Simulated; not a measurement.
**How many bands does the GW gap of SnS2 (I-42d) need?**

Aim: see how the G0W0 gap of SnS2 (I-42d) on LDA moves with empty bands and screening cutoff, and what each rung costs.

Calculated with an electronic-structure code; G0W0 on LDA, plane waves, PAW; PAW set soft_1.

**1. Starting point**

The structure is tetragonal, space group I-42d (No. 122). Conventional cell: a = 5.926 Å, b = 5.926 Å, c = 9.822 Å, α = 90.00°, β = 90.00°, γ = 90.00°. Sn has 4 S at 2.41 Å nearest. Nearest to S lie 2 Sn at 2.41 Å. Farther neighbours and most contacts between anions are not listed.

Structure file:

```cif
data_structure
_symmetry_space_group_name_H-M 'I-42d'
_symmetry_Int_Tables_number 122
_cell_length_a 5.9265
_cell_length_b 5.9265
_cell_length_c 9.8222
_cell_angle_alpha 90.000
_cell_angle_beta 90.000
_cell_angle_gamma 90.000
_cell_volume 344.99
loop_
_atom_site_label
_atom_site_type_symbol
_atom_site_symmetry_multiplicity
_atom_site_Wyckoff_symbol
_atom_site_fract_x
_atom_site_fract_y
_atom_site_fract_z
_atom_site_occupancy
Sn1 Sn 4 a 0.00000 0.50000 0.25000 1
S1 S 8 d 0.75526 0.75000 0.12500 1
```

The cell and positions are those that the Materials Project relaxed with its own functionals (PBE, PBE+U or r2SCAN), kept fixed. This is not the form that SnS2 usually takes at ambient conditions.

**2. 168 empty bands, screening to 57 eV**

G0W0 replaces the xc potential by the self-energy, built once from these orbitals. Only a window of levels is corrected, while the sums run over the empty bands that the input names. This step takes PAW set soft_1 files.

input.yaml reads:

```yaml
crystal:
  lattice:
    - [-2.9632485248, 2.9632485248, 4.9111193577]
    - [2.9632485248, -2.9632485248, 4.9111193577]
    - [2.9632485248, 2.9632485248, -4.9111193577]
  atoms:
    - { symbol: Sn, position: [0.75, 0.25, 0.5] }
    - { symbol: Sn, position: [0.0, 0.0, 0.0] }
    - { symbol: S, position: [0.875, 0.880262, 0.505262] }
    - { symbol: S, position: [0.119738, 0.625, 0.994738] }
    - { symbol: S, position: [0.375, 0.369738, 0.494738] }
    - { symbol: S, position: [0.630262, 0.125, 0.005262] }
kpoints:
  mp_grid: { grid: [4, 4, 4] }
hamiltonian:
  xc: lda
  pseudopotentials: { kind: paw, paw: { folder: soft_1 }, xc_functional: pbe }
scf:
  occupations: { method: fixed }
gw:
  n_empty_bands: 168
  ecut_chi: 57
  qp_bands: [v2, c2]
  qp_kpoints: band_edges
  screening: { model: contour_deformation }
```

Launch:

```sh
$ dft run input.yaml --threads 2 --pin off --max-ram 73728MiB --backend cuda --events-out ev --progress --plain --runs-dir out --devices 1 --max-vram 13GiB
```

Numbers of over 12 decimals in the logs are rounded to 6 here.

Log:

```text
GPUs: using 1 of 1 available (devices: 1).
Engine: dft, x86_64-unknown-linux-gnu
Pseudopotentials: kind: paw
Pseudopotential: Sn, paw, valence charge 14, recommended cutoff 420 eV (normal), soft_1/Sn.paw
Pseudopotential: S, paw, valence charge 6, recommended cutoff 420 eV (normal), soft_1/S.paw
Functional definition: SPW92
  exchange = slater_x
  correlation = pw_c
device memory: the entry about to start is reckoned to put 1.5 GiB on a device that reports 33.1 GiB free (of which the cap on the GPU budget leaves the run 13.0 GiB)
GPU FFT provider: cuFFT
GPU libraries: cuBLAS 13.8.2, cuFFT 12.4.0, cuSOLVER 12.3.4
Crystal: 6 atoms, lattice volume = 172.495 Å³
Basis set: ecut = 420 eV, 3365 PW (Γ)
Bands: 32, of which v1, the nominal top of the filled ones, is band 26 counted from 1 (25 counted from 0)
Symmetry: 8 space group operations
Space group: I-42d (ITA 122), of the structure as read, at distance tolerance 5.6e-5 Å
k-points: 13 of 64 (time reversal used)
Non-local potential: Sn, projectors of the file, l = 0: 2, l = 1: 2, l = 2: 2, l = 3: 1
Non-local potential: S, projectors of the file, l = 0: 2, l = 1: 2, l = 2: 1
PAW form: soft (Blöchl's): semilocal exchange-correlation on the pseudo side does not see the compensation charge
PAW frozen core: Sn, regenerated for the run's functional, and the local potential with it (the file was generated under x = pbe(κ = 0.804, μ = 0.219515), c = pbe(β = 0.066725))
PAW frozen core: S, regenerated for the run's functional, and the local potential with it (the file was generated under x = pbe(κ = 0.804, μ = 0.219515), c = pbe(β = 0.066725))
PAW one-centre angular grid: Sn, 590 points (default); XC on 64 Gauss nodes
PAW one-centre angular grid: S, 110 points (default); XC on 64 Gauss nodes
Initial density: superposition of atomic densities (chi_scale 0.1, normalization cell, long waves kept (reshape's long-wave potential 0.02 eV rms))
Initial wavefunctions: pseudopotential atomic-orbital guess
GPU buffer pool allocated for 91125 grid points (all kernels)
GPU transforms: local potential and band sums: pruned to the plane-wave sphere, on 45×45×45
Functional: x = slater, c = lda
SCF iter   1: F=—  HF=-15239.300609 eV  |F-HF|=—  |Δ(HF+E_count)|=         —  Δρ=2.85e-2  dr2=1.44e0  ethr=3.10e-3  ⟨swp⟩=5.0  Hψ=1775  notcnv=0  defer=23
preconditioner: auto → Resta (q_TF=auto, 2.234 Å⁻¹)  ε∞=4.2  [insulator: Δε(μ)=1.842 eV  Ē_g=8.959 eV  n_scr=34 (ndim 8)  ℏωp=16.0 eV  f_vac=0.012  ε∞_Penn≈4.2]
SCF iter   2: F=—  HF=-15238.912902 eV  |F-HF|=—  |Δ(HF+E_count)|=   3.88e-1  Δρ=1.51e-2  dr2=3.86e-1  ethr=2.77e-3  ⟨swp⟩=2.0  Hψ=542  notcnv=0  defer=44
SCF iter   3: F=—  HF=-15238.806538 eV  |F-HF|=—  |Δ(HF+E_count)|=   1.06e-1  Δρ=2.35e-3  dr2=1.28e-2  ethr=7.43e-4  ⟨swp⟩=2.5  Hψ=586  notcnv=0  defer=52
SCF iter   4: F=—  HF=-15238.805951 eV  |F-HF|=—  |Δ(HF+E_count)|=   5.87e-4  Δρ=7.40e-4  dr2=1.13e-3  ethr=2.46e-5  ⟨swp⟩=2.6  Hψ=639  notcnv=0  defer=52
SCF iter   5: F=—  HF=-15238.806305 eV  |F-HF|=—  |Δ(HF+E_count)|=   3.54e-4  Δρ=2.72e-4  dr2=1.16e-4  ethr=2.17e-6  ⟨swp⟩=2.0  Hψ=767  notcnv=0  defer=52
SCF iter   6: F=—  HF=-15238.806303 eV  |F-HF|=—  |Δ(HF+E_count)|=   1.95e-6  Δρ=7.71e-5  dr2=1.44e-5  ethr=2.23e-7  ⟨swp⟩=2.1  Hψ=694  notcnv=0  defer=52
SCF iter   7: F=—  HF=-15238.806307 eV  |F-HF|=—  |Δ(HF+E_count)|=   4.03e-6  Δρ=2.17e-5  dr2=1.14e-6  ethr=2.77e-8  ⟨swp⟩=2.0  Hψ=752  notcnv=0  defer=31
SCF iter   8: F=-15238.806307 eV  HF=-15238.806307 eV  |F-HF|=1.62e-8  |Δ(HF+E_count)|=   1.11e-7  Δρ=4.93e-6  dr2=4.93e-8  ethr=1.92e-10  ⟨swp⟩=11.2  Hψ=2199  notcnv=0
SCF 1 converged in 8 iterations: F = -15238.806307 eV  dr2 = 4.93e-8
  greatest PAW one-centre occupation: 0.993 electrons in one spin orbital (limit 2), on the Sn atom at site 0 (counted from 0), in its partial waves of l = 2
device memory: the entry about to start is reckoned to put 1.6 GiB (of the 1.7 GiB reckoned in all, the device holds 0.1 GiB already) on a device that reports 33.0 GiB free (of which the cap on the GPU budget leaves the run 12.9 GiB)
NSCF: frozen V_eff on 13 k-points, pencils in batches of 32, up to order 128
the band table was solved once the SCF had ended and its energy, with any forces and stress, was formed, with the checks that follow a solve (1904 applications of the Hamiltonian). They found nothing against the state; the energy, forces and stress were not computed again (output.eigenvalues in the input reference)
device memory: the entry about to start is reckoned to put 3.1 GiB on a device that reports 33.1 GiB free (of which the cap on the GPU budget leaves the run 13.0 GiB)
NSCF: frozen V_eff on 13 k-points
G₀W₀ screening: q 1/13
[... further progress lines ...]
device memory: the entry about to start is reckoned to put 0.8 GiB on a device that reports 32.9 GiB free (of which the cap on the GPU budget leaves the run 13.0 GiB)
NSCF: frozen V_eff on 1 k-points
device memory: the entry about to start is reckoned to put 0.8 GiB on a device that reports 32.9 GiB free (of which the cap on the GPU budget leaves the run 13.0 GiB)
NSCF: frozen V_eff on 1 k-points
SCF converged after 8 iterations
Free energy (F): -15238.806307 eV
Harris-Foulkes:  -15238.806307 eV  (|F-HF|=1.62e-8)
Internal energy: -15238.806307 eV  (E = F + TS)
E sigma→0 (E₀):  -15238.806307 eV
Fermi energy:    3.550109 eV
--- Per-component energies (eV) ---
  E_band       = -387.626624
  E_kinetic    = 756.813971
  E_local      = -3917.714705  (includes V_loc(G=0)·N_el)
  E_nonlocal   = 442.925953
  E_hartree    = 1757.703097
  E_xc         = -597.801161
  E_vxc        = -487.827932  (∫ρ·V_xc dr)
  E_paw        = -10761.956038  (= ΣΔE_a)
  E_vpaw       = -697.230592  (= ΣTr[D̂ρ^β])
  E_aug_tail   = 0.000562  (compensation charges beyond the density's cutoff)
  E_ewald      = -2920.240559
  E_core_change = 1.462573  (= ΣΔE_core)
  E_smearing   = -0.000000  (= −TS)
  E_closure    = 0.000000  (closes the sum)
  Σ components = -15238.806307   (vs F -15238.806307, Δ=0.00e0)
--- Band table (eV; the first three rows and the last of 13) ---
  k-point 0: bands = [... 22 lower, 2.1501, 3.2847, 3.2847, 3.5501, 5.2632, 6.4729, 6.7026, 8.6523, ... 2 higher]
  k-point 1: bands = [... 22 lower, 2.5171, 2.9135, 3.1152, 3.2363, 5.9912, 6.4665, 7.4413, 8.2277, ... 2 higher]
  k-point 2: bands = [... 22 lower, 2.9124, 2.9124, 3.3698, 3.3698, 5.9165, 5.9165, 7.9534, 7.9534, ... 2 higher]
  k-point 12: bands = [... 22 lower, 2.0807, 2.0807, 3.1747, 3.1747, 6.0712, 6.0712, 6.8146, 6.8146, ... 2 higher]
--- G₀W₀: contour deformation, 6 samples at zero and on the imaginary axis and 2 off it, 64 q-points, 168 empty bands' worth ---
  eigenvalues of the whole cell's RPA ε∞ on this k-mesh (on a slab, of 1 + 4πα/V) = 5.4495, 5.4495, 5.9601; static W/v taken at q = 0 is 0.178191
  gw.qp_kpoints: band_edges: 13 of 13 stored k-points solved, in 1 pass; an edge of the gap read off the rows below is read off those points alone
    ik  band        ε_KS         Σx   Σc(E_QP)       V_xc       Z   E_QP_lin       E_QP  E_QP is
     0    25      3.2847   -18.1070     2.4396   -15.4136  0.7335     3.0295     3.0309  root
     0    26      3.5501   -18.3337     2.4627   -15.6308  0.7359     3.3088     3.3100  root
     0    27      5.2632   -10.2522    -3.1347   -14.3330  0.7732     6.2237     6.2092  root
     0    28      6.4729    -9.7380    -3.6380   -14.4477  0.7616     7.5724     7.5445  root
     1    25      3.1152   -17.6658     2.6427   -14.7138  0.7274     2.8035     2.8059  root
     1    26      3.2363   -17.9157     2.6151   -14.9941  0.7290     2.9275     2.9298  root
     1    27      5.9912   -11.3704    -3.3588   -15.8047  0.7586     7.0915     7.0667  root
     1    28      6.4665   -10.2317    -3.6373   -14.9651  0.7610     7.5920     7.5625  root
     2    25      3.3698   -18.0534     2.7390   -14.9957  0.7284     3.0486     3.0511  root
     2    26      3.3698   -18.0534     2.7390   -14.9957  0.7284     3.0486     3.0511  root
     2    27      5.9165   -10.5517    -3.4026   -15.0280  0.7668     7.0137     6.9903  root
     2    28      5.9165   -10.5517    -3.4026   -15.0280  0.7668     7.0137     6.9903  root
     3    25      3.1833   -17.8925     2.5864   -15.0133  0.7298     2.8884     2.8905  root
     3    26      3.4101   -18.0888     2.5297   -15.2874  0.7326     3.1368     3.1385  root
     3    27      5.8782   -11.2513    -3.2896   -15.5867  0.7613     6.9461     6.9240  root
     3    28      6.5368   -10.3758    -3.6763   -15.1682  0.7584     7.6848     7.6529  root
     4    25      3.1329   -17.8224     2.7286   -14.7726  0.7261     2.8090     2.8116  root
     4    26      3.3538   -17.9397     2.7256   -14.8903  0.7279     3.0273     3.0299  root
     4    27      6.0390   -11.0608    -3.4335   -15.5933  0.7612     7.1643     7.1381  root
     4    28      6.2708   -10.7591    -3.5888   -15.4710  0.7618     7.4238     7.3940  root
     5    25      3.0815   -17.8408     2.8250   -14.6729  0.7232     2.7355     2.7387  root
     5    26      3.3258   -17.8103     2.7294   -14.7483  0.7270     2.9905     2.9933  root
     5    27      6.2389   -11.3999    -3.5863   -16.1296  0.7551     7.4149     7.3824  root
     5    28      6.4792   -10.7093    -3.7336   -15.5908  0.7596     7.6613     7.6271  root
[...]
11    25      3.2302   -17.8150     2.8008   -14.6748  0.7251     2.8878     2.8908  root
    11    26      3.2302   -17.8150     2.8008   -14.6748  0.7251     2.8878     2.8908  root
    11    27      6.1733   -10.9338    -3.5208   -15.5754  0.7623     7.3226     7.2940  root
    11    28      6.1733   -10.9338    -3.5208   -15.5754  0.7623     7.3226     7.2940  root
    12    25      3.1747   -17.8362     2.8960   -14.5807  0.7223     2.8118     2.8152  root
    12    26      3.1747   -17.8362     2.8960   -14.5807  0.7223     2.8118     2.8152  root
    12    27      6.0712   -10.4315    -3.5380   -15.0910  0.7673     7.2201     7.1926  root
    12    28      6.0712   -10.4315    -3.5380   -15.0910  0.7673     7.2201     7.1926  root
```

Elapsed: 20 s, on 1 × NVIDIA H100 80GB HBM3 (shared by 6 runs) with 2 threads of AMD EPYC 7R13 (Zen 3), shared host; peak memory 1.3 GiB; 23 s of CPU time.

Numbers from this step:

- bands summed: 194
- RPA ε∞ on this mesh (eigenvalues): 5.449, 5.449, 5.960
- plane waves in the screening matrix: 155
- q-points in the mesh: 64
- G0W0 gap on the mesh: 2.899 eV
- k of the valence top: 0, 0, 0
- k of the conduction bottom: 0, 0, 0
- starting gap on the mesh: 1.713 eV
- Z at the valence top: 0.7359
- Z at the conduction bottom: 0.7732
- least direct G0W0 gap on the computed points: 2.899 eV

The gap on the mesh goes from 1.71 eV to 2.90 eV, a correction of +1.19 eV. Between the two edge states, bare exchange in place of the xc potential would open the gap by 6.78 eV, and correlation takes back 5.60 eV.

**3. 476 empty bands, screening to 114 eV**

Another rung: the empty bands reach about as high as the screening cutoff, so the two stay in balance.

Changes to input.yaml since step 2:

```diff
@@ -20,4 +20,4 @@
 gw:
-  n_empty_bands: 168
-  ecut_chi: 57
+  n_empty_bands: 476
+  ecut_chi: 114
   qp_bands: [v2, c2]
```

Log:

```text
GPUs: using 1 of 1 available (devices: 1).
[...]
GPU FFT provider: cuFFT
GPU libraries: cuBLAS 13.8.2, cuFFT 12.4.0, cuSOLVER 12.3.4
Crystal: 6 atoms, lattice volume = 172.495 Å³
Basis set: ecut = 420 eV, 3365 PW (Γ)
Bands: 32, of which v1, the nominal top of the filled ones, is band 26 counted from 1 (25 counted from 0)
Symmetry: 8 space group operations
[...]
k-points: 13 of 64 (time reversal used)
[...]
GPU buffer pool allocated for 91125 grid points (all kernels)
[...]
SCF iter   1: F=—  HF=-15239.300609 eV  |F-HF|=—  |Δ(HF+E_count)|=         —  Δρ=2.85e-2  dr2=1.44e0  ethr=3.10e-3  ⟨swp⟩=5.0  Hψ=1775  notcnv=0  defer=23
[...]
SCF iter   8: F=-15238.806307 eV  HF=-15238.806307 eV  |F-HF|=1.62e-8  |Δ(HF+E_count)|=   1.11e-7  Δρ=4.93e-6  dr2=4.93e-8  ethr=1.92e-10  ⟨swp⟩=11.2  Hψ=2199  notcnv=0
SCF 1 converged in 8 iterations: F = -15238.806307 eV  dr2 = 4.93e-8
[...]
NSCF: frozen V_eff on 13 k-points, pencils in batches of 32, up to order 128
[...]
NSCF: frozen V_eff on 13 k-points
G₀W₀ screening: q 1/13
[... further progress lines ...]
[...]
SCF converged after 8 iterations
Free energy (F): -15238.806307 eV
[...]
Internal energy: -15238.806307 eV  (E = F + TS)
E sigma→0 (E₀):  -15238.806307 eV
Fermi energy:    3.550109 eV
[...]
--- Band table (eV; the first three rows and the last of 13) ---
  k-point 0: bands = [... 22 lower, 2.1501, 3.2847, 3.2847, 3.5501, 5.2632, 6.4729, 6.7026, 8.6523, ... 2 higher]
  k-point 1: bands = [... 22 lower, 2.5171, 2.9135, 3.1152, 3.2363, 5.9912, 6.4665, 7.4413, 8.2277, ... 2 higher]
  k-point 2: bands = [... 22 lower, 2.9124, 2.9124, 3.3698, 3.3698, 5.9165, 5.9165, 7.9534, 7.9534, ... 2 higher]
  k-point 12: bands = [... 22 lower, 2.0807, 2.0807, 3.1747, 3.1747, 6.0712, 6.0712, 6.8146, 6.8146, ... 2 higher]
[...]
bands read: the sum over 502 bands ends inside a degenerate multiplet in 1 slot, whose members it reads at an even weight; the widest, k=8: bands 502 to 503 (counted from 1) at 1/2 each
[...]
0    25      3.2847   -18.1070     2.0983   -15.4136  0.7278     2.6811     2.6896  root
     0    26      3.5501   -18.3337     2.1094   -15.6308  0.7301     2.9486     2.9566  root
     0    27      5.2632   -10.2522    -3.4407   -14.3330  0.7681     5.9092     5.9034  root
     0    28      6.4729    -9.7380    -3.9578   -14.4477  0.7575     7.2368     7.2246  root
     1    25      3.1152   -17.6658     2.3259   -14.7138  0.7224     2.4784     2.4893  root
     1    26      3.2363   -17.9157     2.2879   -14.9941  0.7237     2.5921     2.6027  root
     1    27      5.9912   -11.3704    -3.7171   -15.8047  0.7531     6.7180     6.7084  root
     1    28      6.4665   -10.2317    -3.9728   -14.9651  0.7567     7.2394     7.2270  root
[...]
12    25      3.1747   -17.8362     2.5781   -14.5807  0.7174     2.4842     2.4974  root
    12    26      3.1747   -17.8362     2.5781   -14.5807  0.7174     2.4842     2.4974  root
    12    27      6.0712   -10.4315    -3.8816   -15.0910  0.7630     6.8606     6.8490  root
    12    28      6.0712   -10.4315    -3.8816   -15.0910  0.7630     6.8606     6.8490  root
```

It took 50 s on 1 × NVIDIA H100 80GB HBM3 (shared by 6 runs) with 2 threads; peak memory 2 GiB; 64 s of CPU time.

This step gave:

```yaml
bands_summed: 502
rpa_eps_infinity_on_this_mesh_eigenvalues: 5.368, 5.368, 5.848
plane_waves_in_the_screening_matrix: 485
q_points_in_the_mesh: 64
g0w0_gap_on_the_mesh: 2.947 eV
k_of_the_valence_top: 0, 0, 0
k_of_the_conduction_bottom: 0, 0, 0
starting_gap_on_the_mesh: 1.713 eV
z_at_the_valence_top: 0.7301
z_at_the_conduction_bottom: 0.7681
least_direct_g0w0_gap_on_the_computed_points: 2.947 eV
```

Against the run with 4×4×4 mesh, 168 empty bands, screening to 57 eV, PAW set soft_1 files, the gap moves by +0.05 eV.

**4. 1025 empty bands, screening to 190 eV**

Changes to input.yaml since step 3:

```diff
@@ -20,4 +20,4 @@
 gw:
-  n_empty_bands: 476
-  ecut_chi: 114
+  n_empty_bands: 1025
+  ecut_chi: 190.0
   qp_bands: [v2, c2]
```

Log:

```text
GPUs: using 1 of 1 available (devices: 1).
[...]
GPU FFT provider: cuFFT
GPU libraries: cuBLAS 13.8.2, cuFFT 12.4.0, cuSOLVER 12.3.4
Crystal: 6 atoms, lattice volume = 172.495 Å³
Basis set: ecut = 420 eV, 3365 PW (Γ)
Bands: 32, of which v1, the nominal top of the filled ones, is band 26 counted from 1 (25 counted from 0)
Symmetry: 8 space group operations
[...]
k-points: 13 of 64 (time reversal used)
[...]
1    28      6.4665   -10.2317    -4.1504   -14.9651  0.7556     7.0562     7.0493  root
[...]
12    25      3.1747   -17.8362     2.4190   -14.5807  0.7163     2.3174     2.3382  root
    12    26      3.1747   -17.8362     2.4190   -14.5807  0.7163     2.3174     2.3382  root
    12    27      6.0712   -10.4315    -4.0622   -15.0910  0.7619     6.6749     6.6685  root
    12    28      6.0712   -10.4315    -4.0622   -15.0910  0.7619     6.6749     6.6685  root
[key lines of the parts left out:]
SCF converged after 8 iterations
Free energy (F): -15238.806307 eV
Fermi energy:    3.550109 eV
```

Run time: 3.4 min. Hardware: 1 × NVIDIA H100 80GB HBM3 (shared by 6 runs) with 2 threads; peak memory 4.2 GiB.

Numbers from this step:

| Item | Value |
| --- | --- |
| bands summed | 1051 |
| RPA ε∞ on this mesh (eigenvalues) | 5.362, 5.362, 5.838 |
| plane waves in the screening matrix | 1023 |
| G0W0 gap on the mesh | 2.954 eV |
| k of the valence top | 0, 0, 0 |
| k of the conduction bottom | 0, 0, 0 |
| starting gap on the mesh | 1.713 eV |
| least direct G0W0 gap on the computed points | 2.954 eV |

Against the run with 4×4×4 mesh, 476 empty bands, screening to 114 eV, PAW set soft_1 files, the gap moves by +0.007 eV.

(Part 1 of 2 ends here.)

[Paths, hosts, dates, memory and timing lines, banners, echoed tables and standing remarks are left out of the program output.]

[Logs are printed without paths, hosts, clocks, repeated set-up lines and the standing remarks that a program may print on its own settings, such as how far it seeks lower states.]

[Runs of the session that timed out or met a known fault of the program may be left out.]

[Cells called generated may have been cut or substituted from an entry of the Crystallography Open Database or the Materials Project.]

[Hosts, paths, dates, database ids (printed as entryN), source tags and the programs' standing remarks are cut or masked in the printed files.]
